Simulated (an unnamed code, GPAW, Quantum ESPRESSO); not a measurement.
# Bands by layer and vacuum level of the (100) face of fcc Ca (4-atom slab), part 3 of 6

Aim: the bands that angle-resolved photoemission would see on the (100) face of fcc Ca (4-atom slab), and the vacuum level.

unnamed code, Quantum ESPRESSO 7.5 and GPAW 26.7.0; DFT, PBE, plane-wave PAW, default files, scalar-relativistic (the session's first sound run).

So far, work function, upper face (eV): step 3 (relaxing the atoms) 2.76; step 4 (layer-resolved bands, DOS and potential) 2.75.

## Step 5: The same cell in Quantum ESPRESSO

This step: DFT, PBE, plane waves, ultrasoft GBRV pseudopotentials, scalar-relativistic (Quantum ESPRESSO 7.5).

The main run's cell is run in Quantum ESPRESSO, with other potentials, to see which digits hang on the program.

The input, scf.in:

```
&control
  calculation = 'scf'
  prefix = 'pes'
  outdir = './tmp'
  pseudo_dir = './pp'
  tprnfor = .true.
/
&system
  ibrav = 0
  nat = 4
  ntyp = 1
  ecutwfc = 40.0
  ecutrho = 200.0
  occupations = 'smearing'
  nbnd = 31
  smearing = 'fd'
  degauss = 0.00367
/
&electrons
  conv_thr = 2.4e-08
  mixing_beta = 0.3
  electron_maxstep = 120
  mixing_mode = 'local-TF'
/
ATOMIC_SPECIES
Ca 40.0780 ca_pbe_v1.uspp.F.UPF
CELL_PARAMETERS angstrom
 3.951595536 0.000000000 0.000000000
 -3.951595536 3.951595536 0.000000000
 0.000000000 0.000000000 24.382600000
ATOMIC_POSITIONS crystal
Ca 1.000000000 1.000000000 0.665957923
Ca 1.000000000 0.500000000 0.557299058
Ca 1.000000000 1.000000000 0.442700942
Ca 1.000000000 0.500000000 0.334042077
K_POINTS automatic
14 14 1 0 0 0
```

Started as:

```bash
OMP_NUM_THREADS=1 mpirun -n 4 pw.x -nk 4 -in scf.in > scf.out
```

Log:

```text
Program PWSCF v.7.5 starts

     This program is part of the open-source Quantum ESPRESSO suite
     for quantum simulation of materials; please cite
         "P. Giannozzi et al., J. Phys.:Condens. Matter 21 395502 (2009);
         "P. Giannozzi et al., J. Phys.:Condens. Matter 29 465901 (2017);
         "P. Giannozzi et al., J. Chem. Phys. 152 154105 (2020);
          URL
     in publications or presentations arising from this work. More details at

     Parallel version (MPI & OpenMP), running on       4 processor cores
     Number of MPI processes:                 4
     Threads/MPI process:                     1

     MPI processes distributed on     1 nodes
     36578 MiB available memory on the printing compute node when the environment starts

     Current dimensions of program PWSCF are:
     Max number of different atomic species (ntypx) = 10
     Max number of k-points (npk) =  40000
     Max angular momentum in pseudopotentials (lmaxx) =  4
     Message from routine setup:
     using ibrav=0 with symmetry is DISCOURAGED, use correct ibrav instead

     K-points division:     npool     =       4
     Subspace diagonalization in iterative solution of the eigenvalue problem:
     a serial algorithm will be used

     G-vector sticks info
     --------------------
     sticks:   dense  smooth     PW     G-vecs:    dense   smooth      PW
     Sum         885     709    213               122819    87765   14369

     Using Slab Decomposition

     bravais-lattice index     =            0
     lattice parameter (alat)  =       7.4674  a.u.
     unit-cell volume          =    2569.3401 (a.u.)^3
     number of atoms/cell      =            4
     number of atomic types    =            1
     number of electrons       =        40.00
     number of Kohn-Sham states=           31
     kinetic-energy cutoff     =      40.0000  Ry
     charge density cutoff     =     200.0000  Ry
     scf convergence threshold =      2.4E-08
     mixing beta               =       0.3000
     number of iterations used =            8  local-TF  mixing
     Exchange-correlation= SLA  PW   PBE  PBE
                           (   1   4   3   4   0   0   0)

     celldm(1)=   7.467433  celldm(2)=   0.000000  celldm(3)=   0.000000
     celldm(4)=   0.000000  celldm(5)=   0.000000  celldm(6)=   0.000000

     crystal axes: (cart. coord. in units of alat)
               a(1) = (   1.000000   0.000000   0.000000 )
               a(2) = (  -1.000000   1.000000   0.000000 )
               a(3) = (   0.000000   0.000000   6.170318 )

     reciprocal axes: (cart. coord. in units 2 pi/alat)
               b(1) = (  1.000000  1.000000 -0.000000 )
               b(2) = (  0.000000  1.000000  0.000000 )
               b(3) = (  0.000000 -0.000000  0.162066 )

     PseudoPot. # 1 for Ca read from file:
     ./pp/ca_pbe_v1.uspp.F.UPF
     Pseudo is Ultrasoft + core correction, Zval = 10.0
     Generated by new atomic code, or converted to UPF format
     Using radial grid of  845 points,  6 beta functions with:
                l(1) =   0
                l(2) =   0
                l(3) =   1
                l(4) =   1
                l(5) =   2
                l(6) =   2
     Q(r) pseudized with  8 coefficients,  rinner =    1.500   1.500   1.500
                                                       1.500   1.500

     atomic species   valence    mass     pseudopotential
     Ca               10.00    40.07800     Ca( 1.00)

     16 Sym. Ops., with inversion, found ( 8 have fractional translation)

   Cartesian axes

     site n.     atom                  positions (alat units)
         1        Ca     tau(   1) = (   0.0000000   1.0000000   4.1091720  )
         2        Ca     tau(   2) = (   0.5000000   0.5000000   3.4387123  )
         3        Ca     tau(   3) = (   0.0000000   1.0000000   2.7316055  )
         4        Ca     tau(   4) = (   0.5000000   0.5000000   2.0611458  )

     number of k points=    36  Fermi-Dirac smearing, width (Ry)=  0.0037
                       cart. coord. in units 2pi/alat
        k(    1) = (   0.0000000   0.0000000   0.0000000), wk =   0.0102041
        k(    2) = (   0.0000000   0.0714286   0.0000000), wk =   0.0408163
        k(    3) = (   0.0000000   0.1428571   0.0000000), wk =   0.0408163
        k(    4) = (   0.0000000   0.2142857   0.0000000), wk =   0.0408163
        k(    5) = (   0.0000000   0.2857143   0.0000000), wk =   0.0408163
        k(    6) = (   0.0000000   0.3571429   0.0000000), wk =   0.0408163
        k(    7) = (   0.0000000   0.4285714   0.0000000), wk =   0.0408163
        k(    8) = (   0.0000000  -0.5000000   0.0000000), wk =   0.0204082
        k(    9) = (   0.0714286   0.0714286   0.0000000), wk =   0.0408163
        k(   10) = (   0.0714286   0.1428571   0.0000000), wk =   0.0816327
        k(   11) = (   0.0714286   0.2142857   0.0000000), wk =   0.0816327
        k(   12) = (   0.0714286   0.2857143   0.0000000), wk =   0.0816327
        k(   13) = (   0.0714286   0.3571429   0.0000000), wk =   0.0816327
        k(   14) = (   0.0714286   0.4285714   0.0000000), wk =   0.0816327
        k(   15) = (   0.0714286   0.5000000   0.0000000), wk =   0.0408163
        k(   16) = (   0.1428571   0.1428571   0.0000000), wk =   0.0408163
[...]
k(   29) = (   0.2857143   0.4285714   0.0000000), wk =   0.0816327
        k(   30) = (   0.2857143   0.5000000   0.0000000), wk =   0.0408163
        k(   31) = (   0.3571429   0.3571429   0.0000000), wk =   0.0408163
        k(   32) = (   0.3571429   0.4285714   0.0000000), wk =   0.0816327
        k(   33) = (   0.3571429   0.5000000   0.0000000), wk =   0.0408163
        k(   34) = (   0.4285714   0.4285714   0.0000000), wk =   0.0408163
        k(   35) = (   0.4285714   0.5000000   0.0000000), wk =   0.0408163
        k(   36) = (  -0.5000000  -0.5000000   0.0000000), wk =   0.0102041

     Dense  grid:   122819 G-vectors     FFT dimensions: (  36,  48, 216)

     Smooth grid:    87765 G-vectors     FFT dimensions: (  32,  48, 192)

     Initial potential from superposition of free atoms

     starting charge      39.9782, renormalised to      40.0000

     negative rho (up, down):  2.093E-05 0.000E+00
     Starting wfcs are   40 randomized atomic wfcs

     Self-consistent Calculation

     iteration #  1     ecut=    40.00 Ry     beta= 0.30
     Davidson diagonalization with overlap
[...]
ethr =  4.91E-09,  avg # of iterations =  4.3

     negative rho (up, down):  5.903E-06 0.000E+00

     total energy              =    -299.63578107 Ry
     estimated scf accuracy    <       0.00000056 Ry

     iteration # 15     ecut=    40.00 Ry     beta= 0.30
     Davidson diagonalization with overlap
     ethr =  1.41E-09,  avg # of iterations =  2.1

     negative rho (up, down):  2.151E-05 0.000E+00

     total energy              =    -299.63578102 Ry
     estimated scf accuracy    <       0.00000051 Ry

     iteration # 16     ecut=    40.00 Ry     beta= 0.30
     Davidson diagonalization with overlap
     ethr =  1.28E-09,  avg # of iterations =  2.0

     negative rho (up, down):  1.614E-05 0.000E+00

     End of self-consistent calculation

          k = 0.0000 0.0000 0.0000 ( 11045 PWs)   bands (ev):

   -41.8157 -41.8157 -41.1957 -41.1880 -22.8363 -22.8363 -22.7309 -22.7309
   -22.7308 -22.7308 -22.2102 -22.1531 -22.1531 -22.1526 -22.1305 -22.1305
    -2.9822  -2.3521  -1.2737  -0.1926   1.2620   1.3786   1.3787   1.5981
     2.2864   2.3219   2.9219   3.0677   3.0677   3.2067   3.2076

          k = 0.0000 0.0714 0.0000 ( 11009 PWs)   bands (ev):

   -41.8155 -41.8155 -41.1954 -41.1879 -22.8360 -22.8360 -22.7340 -22.7340
   -22.7306 -22.7306 -22.2096 -22.1601 -22.1525 -22.1488 -22.1336 -22.1305
    -2.9262  -2.2983  -1.2233  -0.1454   1.2840   1.3727   1.4093   1.5946
     2.2730   2.3057   2.8800   3.0264   3.0808   3.1892   3.2015

          k = 0.0000 0.1429 0.0000 ( 11041 PWs)   bands (ev):

   -41.8150 -41.8150 -41.1946 -41.1877 -22.8351 -22.8351 -22.7430 -22.7429
   -22.7298 -22.7298 -22.2081 -22.1708 -22.1510 -22.1474 -22.1419 -22.1307
    -2.7600  -2.1390  -1.0749  -0.0077   1.3329   1.3437   1.4975   1.5636
     2.2191   2.2760   2.7885   2.9275   3.0946   3.1140   3.1815

          k = 0.0000 0.2143 0.0000 ( 11009 PWs)   bands (ev):

   -41.8142 -41.8142 -41.1934 -41.1874 -22.8339 -22.8338 -22.7558 -22.7557
   -22.7287 -22.7287 -22.2066 -22.1839 -22.1529 -22.1487 -22.1479 -22.1310
    -2.4891  -1.8811  -0.8381   0.2098   1.2020   1.4227   1.4554   1.6285
     2.1011   2.2764   2.6980   2.8224   3.0335   3.1415   3.1459

          k = 0.0000 0.2857 0.0000 ( 10995 PWs)   bands (ev):

   -41.8134 -41.8134 -41.1919 -41.1871 -22.8325 -22.8324 -22.7700 -22.7699
   -22.7275 -22.7275 -22.2072 -22.1975 -22.1623 -22.1498 -22.1458 -22.1317
    -2.1225  -1.5362  -0.5307   0.4866   0.9291   1.2323   1.5025   1.7268
     1.9654   2.3275   2.6200   2.7373   3.0023   3.0813   3.1253

          k = 0.0000 0.3571 0.0000 ( 10969 PWs)   bands (ev):

   -41.8126 -41.8126 -41.1904 -41.1871 -22.8313 -22.8311 -22.7827 -22.7826
[...]
2.0411   2.3575   2.5760   2.6631   2.9669   3.0102   3.0413

          k = 0.0000 0.4286 0.0000 ( 10959 PWs)   bands (ev):

[...]
2.1332   2.2475   2.6481   2.6577   2.9097   2.9558   2.9673

          k = 0.0000-0.5000 0.0000 ( 10976 PWs)   bands (ev):

[...]
2.1615   2.1615   2.7192   2.7192   2.8585   2.8585   2.9380

          k = 0.0714 0.0714 0.0000 ( 11025 PWs)   bands (ev):

[...]
2.2622   2.2881   2.8492   2.9893   3.0885   3.1358   3.1496

          k = 0.0714 0.1429 0.0000 ( 11030 PWs)   bands (ev):

[...]
2.2148   2.2539   2.7707   2.8926   3.0424   3.1159   3.1274

          k = 0.0714 0.2143 0.0000 ( 11028 PWs)   bands (ev):

[...]
2.1021   2.2496   2.6845   2.7874   2.9836   3.1050   3.1352

          k = 0.0714 0.2857 0.0000 ( 10986 PWs)   bands (ev):

[...]
1.9639   2.3047   2.5982   2.6945   2.9616   3.0629   3.1008

          k = 0.0714 0.3571 0.0000 ( 10974 PWs)   bands (ev):

[...]
2.0419   2.3555   2.5256   2.6011   2.9481   3.0073   3.0152

          k = 0.0714 0.4286 0.0000 ( 10948 PWs)   bands (ev):

[...]
2.1345   2.2411   2.5748   2.6095   2.8943   2.9065   2.9389

          k = 0.0714 0.5000 0.0000 ( 10942 PWs)   bands (ev):

[...]
2.1554   2.1554   2.6594   2.6597   2.8123   2.8130   2.9405

          k = 0.1429 0.1429 0.0000 ( 11023 PWs)   bands (ev):

[...]
2.1860   2.2001   2.7177   2.8040   2.9408   3.0816   3.1164

          k = 0.1429 0.2143 0.0000 ( 11011 PWs)   bands (ev):

[...]
k = 0.2857 0.3571 0.0000 ( 10983 PWs)   bands (ev):

[...]
k = 0.2857 0.4286 0.0000 ( 10959 PWs)   bands (ev):

[...]
1.9020   1.9852   2.1898   2.2415   2.5922   2.5996   3.2012

          k = 0.2857 0.5000 0.0000 ( 10944 PWs)   bands (ev):

[...]
1.9865   1.9865   2.2073   2.2074   2.5924   2.5926   3.1973

          k = 0.3571 0.3571 0.0000 ( 10962 PWs)   bands (ev):

[...]
1.6560   1.7196   2.1827   2.3438   2.5823   2.5835   3.2893

          k = 0.3571 0.4286 0.0000 ( 10944 PWs)   bands (ev):

[...]
1.7007   1.7671   2.2623   2.3021   2.6055   2.6056   3.2796

          k = 0.3571 0.5000 0.0000 ( 10938 PWs)   bands (ev):

[...]
1.7658   1.7659   2.3268   2.3269   2.6086   2.6087   3.2730

          k = 0.4286 0.4286 0.0000 ( 10924 PWs)   bands (ev):

[...]
-22.7844 -22.7843 -22.2142 -22.2136 -22.1839 -22.1790 -22.1706 -22.1656
     0.1527   0.5735   0.5931   0.9040   1.3226   1.3437   1.3597   1.4213
     1.5925   1.6502   2.4313   2.4320   2.6373   2.6432   3.2781

          k = 0.4286 0.5000 0.0000 ( 10932 PWs)   bands (ev):

   -41.8084 -41.8084 -41.1844 -41.1844 -22.8230 -22.8230 -22.7875 -22.7875
   -22.7841 -22.7841 -22.2154 -22.2154 -22.1816 -22.1816 -22.1690 -22.1690
     0.4245   0.4245   0.8044   0.8044   1.3182   1.3182   1.3631   1.3631
     1.6145   1.6146   2.5356   2.5357   2.6495   2.6495   3.2535

          k =-0.5000-0.5000 0.0000 ( 10908 PWs)   bands (ev):

   -41.8082 -41.8082 -41.1842 -41.1842 -22.8226 -22.8226 -22.7872 -22.7872
   -22.7871 -22.7871 -22.2167 -22.2167 -22.1815 -22.1815 -22.1702 -22.1702
     0.4999   0.4999   0.8699   0.8699   1.3183   1.3183   1.3226   1.3226
     1.5835   1.5835   2.6651   2.6651   2.6760   2.6760   3.1953

     the Fermi energy is     0.8078 ev

!    total energy              =    -299.63578113 Ry
     estimated scf accuracy    <       0.00000002 Ry
     smearing contrib. (-TS)   =      -0.00331428 Ry
     internal energy E=F+TS    =    -299.63246685 Ry

     The total energy is F=E-TS. E is the sum of the following terms:
     one-electron contribution =   -1044.51876810 Ry
     hartree contribution      =     517.06617710 Ry
     xc contribution           =     -47.00885106 Ry
     ewald contribution        =     274.82897522 Ry

     convergence has been achieved in  16 iterations

     negative rho (up, down):  1.614E-05 0.000E+00

     Forces acting on atoms (cartesian axes, Ry/au):

     atom    1 type  1   force =     0.00000000    0.00000000    0.00031680
     atom    2 type  1   force =     0.00000000    0.00000000   -0.00301430
     atom    3 type  1   force =     0.00000000    0.00000000    0.00301430
     atom    4 type  1   force =     0.00000000    0.00000000   -0.00031680

     Total force =     0.004286     Total SCF correction =     0.000132

     XML data file, charge density, pseudopotentials, collected wavefunctions

     Called by init_run:

     Called by electrons:

     Called by c_bands:

     Called by *egterg:

     Called by h_psi:

     General routines

     Parallel routines

=------------------------------------------------------------------------------=
   JOB DONE.
=------------------------------------------------------------------------------=
```

Numbers from this step:

```yaml
free_energy: -4076.7525 eV
fermi_energy: 0.8078 eV
```

## Step 6: Quantum ESPRESSO: planar potential

pp.x writes the bare plus Hartree potential and average.x takes its planar mean, whose flat part in the vacuum is the vacuum level.

The input, pp.in:

```
&inputpp
  prefix = 'pes'
  outdir = './tmp'
  filplot = 'v.dat'
  plot_num = 11
/
```

The input, average.in:

```
1
v.dat
1.0
400
3
3.779
```

Started as:

```bash
OMP_NUM_THREADS=1 pp.x -in pp.in > pp.out
OMP_NUM_THREADS=1 average.x < average.in > average.out
```

Log:

```text
[banner, memory and clock lines left out]
Program POST-PROC v.7.5 starts

          URL

     ./tmp/pes.save/

     IMPORTANT: XC functional enforced from input :
     Exchange-correlation= PBE
                           (   1   4   3   4   0   0   0)
     Any further DFT definition will be discarded
     Please, verify this is what you really want

     G-vector sticks info

     negative rho (up, down):  1.614E-05 0.000E+00

     Calling punch_plot, plot_num =  11
     Writing data to file  v.dat
     Message from routine chdens:
     namelist plot not found or invalid, exiting
```

The planar mean, electrostatic potential oscillates, so the rows of the table below give means over windows of 1 Å about each position, cut where the curve ends. Its maxima inside the range that stand out by 2 % of the span (Å: eV): 9.5: 0.426, 12.2: 0.730, 14.9: 0.426. Its minima: 8.2: -9.49, 10.8: -9.16, 13.6: -9.16, 16.2: -9.49.

From the Fermi level. The planar mean, electrostatic potential by z; means over each step:

z (Å), planar mean, electrostatic potential (eV) and a bar from the least value:
```
        0       2.75 ##############################
        1       2.75 ##############################
        2       2.75 ##############################
        3       2.75 ##############################
        4       2.74 ##############################
        5       2.67 ##############################
        6       2.23 ############################
        7      -0.02 ######################
        8      -7.51 
        9      -1.77 #################
       10      -2.08 ################
       11      -6.86 ##
       12       0.10 ######################
       13      -3.83 ###########
       14      -5.41 ######
       15      -0.13 ######################
       16      -6.97 ##
       17      -2.64 ##############
       18       1.75 ###########################
       19       2.58 ##############################
       20       2.73 ##############################
       21       2.75 ##############################
       22       2.75 ##############################
       23       2.75 ##############################
       24       2.75 ##############################
```

[end of part 3 of 6]

[Logs are printed without paths, hosts, clocks, repeated set-up lines and the standing remarks that a program may print on its own settings, such as how far it seeks lower states.]

[Hosts, paths, dates, database ids (printed as entryN), source tags and the programs' standing remarks are cut or masked in the printed files.]

[Maps of the electrostatic potential energy from the unnamed code leave out the sawtooth potential of an applied field or a dipole correction, so their vacuum need not be flat; work functions include it.]
